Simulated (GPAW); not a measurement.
# GaS (R-3m): changed settings of a GW run in GPAW

A base run on GaS (R-3m), then changed inputs.

Main program and level: GPAW 26.7.0; LDA and many-body steps on it, plane waves.

Most raw output is cut from this account.

**1. The structure**

The structure is trigonal, space group R-3m (No. 166). The conventional cell has a = 3.604 Å, b = 3.604 Å, c = 23.968 Å, α = 90.00°, β = 90.00°, γ = 120.00°. Nearest to Ga lie 3 S at 2.34 Å and 1 Ga at 2.44 Å. Nearest to S lie 3 Ga at 2.34 Å. Farther neighbours and most contacts between anions are not listed.

As a file:

```
Ga S
1.0
     1.80182    1.04028    7.98931
    -1.80182    1.04028    7.98931
     0.00000   -2.08057    7.98931
Ga S
2 2
Direct
  0.94918 0.94918 0.94918
  0.05082 0.05082 0.05082
  0.23805 0.23805 0.23805
  0.76195 0.76195 0.76195
```

The cell and positions are those that the Materials Project relaxed with its own functionals (PBE, PBE+U or r2SCAN), kept fixed.

**2. Base**

This step: GPAW 26.7.0; G0W0 on LDA, plane waves, PAW.

Now the one-shot GW correction: screening in the RPA, then the self-energy of the levels asked for.

run.py

```python
import json
import numpy as np
from gpaw.mpi import world
from gpaw.response.g0w0 import G0W0

gw = G0W0('full.gpw',
    filename='gw',
    kpts=[0, 12],
    bands=(7, 11),
    ecut=39,
    nbands=49,
    integrate_gamma='WS',
    ppa=True)
gw.calculate()
res = {mode: {k: v for k, v in r.items() if k != 'sigma_eskwn'}
       for mode, r in gw.all_results.items()}

if world.rank == 0:
    with open('result.json', 'w') as f:
        json.dump(res, f, default=lambda x: x.tolist())
```

Run with:

```
$ mpirun -n 4 gpaw python run.py
```

Run time: 82 s. Hardware: 4 MPI ranks of Arm Neoverse V1, shared host; peak memory 2.1 GiB.

Numbers from this step:

```yaml
g0w0_gap_on_the_points_computed: 2.783 eV
least_direct_g0w0_gap_on_the_computed_points: 2.783 eV
z_at_the_valence_top: 0.7901
z_at_the_conduction_bottom: 0.8094
starting_gap_on_the_mesh: 1.462 eV
k_of_the_valence_top: 0.5, 0.5, 0.5
k_of_the_conduction_bottom: 0.5, 0.5, 0.5
```

The gap on the mesh goes from 1.46 eV to 2.78 eV, a correction of +1.32 eV.

**3. Fit frequency of the plasmon pole**

Edit run.py of step 2 so:

```diff
@@ -9,6 +9,7 @@
     bands=(7, 11),
-    ecut=39,
-    nbands=49,
+    ecut=52,
+    nbands=76,
     integrate_gamma='WS',
-    ppa=True)
+    ppa=True,
+    E0=5.0)
 gw.calculate()
```

Run with:

```
$ mpirun -n 4 gpaw python run.py
```

Run time: 2.2 min. Hardware: 4 MPI ranks; peak memory 2.1 GiB.

This step gave:

```
G0W0 gap on the points computed              : 2.819 eV
least direct G0W0 gap on the computed points : 2.819 eV
Z at the valence top                         : 0.7607
Z at the conduction bottom                   : 0.7817
starting gap on the mesh                     : 1.462 eV
k of the valence top                         : 0.5, 0.5, 0.5
k of the conduction bottom                   : 0.5, 0.5, 0.5
```

Against G0W0 in GPAW (4×4×4 mesh, 49 bands, screening to 39 eV, Godby-Needs plasmon pole), the gap moves by +0.035 eV.

**4. Correction for sheets without truncation**

Edit run.py of step 3 so:

```diff
@@ -11,5 +11,5 @@
     nbands=76,
-    integrate_gamma='WS',
+    integrate_gamma='sphere',
     ppa=True,
-    E0=5.0)
+    q0_correction=True)
 gw.calculate()
```

Run with:

```
$ mpirun -n 4 gpaw python run.py
```

Wall time 12 s (4 MPI ranks); peak memory 0.79 GiB.

The run stopped with an error after 12 s.

The fault put into this input: correction for sheets without truncation.

**5. The runs together**

Times are wall times on 4 MPI ranks of Arm Neoverse V1, shared host, good to a factor of about two.

| run | mesh | bands | screening cutoff (eV) | DFT gap (eV) | gap on the mesh (eV) | direct (eV) | time |
| --- | --- | --- | --- | --- | --- | --- | --- |
| base | 4×4×4 | 49 | 39 | 1.462 | 2.783 | 2.783 | 82 s |
| fit frequency of the plasmon pole | 4×4×4 | 76 | 52 | 1.462 | 2.819 | 2.819 | 2.2 min |

**6. Results**

| Item | Value |
| --- | --- |
| base | 2.783 eV |
| fit frequency of the plasmon pole | 2.819 eV |
| known limits | not at the basis limit; no spin-orbit coupling |

In words: Fit frequency of the plasmon pole: +0.035 eV against base (keys changed: ecut_chi, nbands and E0; the shift is their joint effect). Bands and cutoff are finite, so the gap is not at the basis limit. The miss can reach some tenths of an eV and take either sign; the mesh is an error of its own. These stock PAW sets were not made for GW; the filled d or f shell of Ga lies in the frozen core, which bears on start and correction. In the G0W0 runs levels were corrected at 2 k points alone, so a gap called «on the mesh» is the least over those, and an edge elsewhere would be missed. The many-body steps are scalar-relativistic: spin-orbit coupling is not in them.

[Paths, hosts, dates, memory and timing lines, banners, echoed tables and standing remarks are left out of the program output.]

[Logs are printed without paths, hosts, clocks, repeated set-up lines and the standing remarks that a program may print on its own settings, such as how far it seeks lower states.]

[Runs of the session that timed out or met a known fault of the program may be left out.]

[Hosts, paths, dates, database ids (printed as entryN), source tags and the programs' standing remarks are cut or masked in the printed files.]
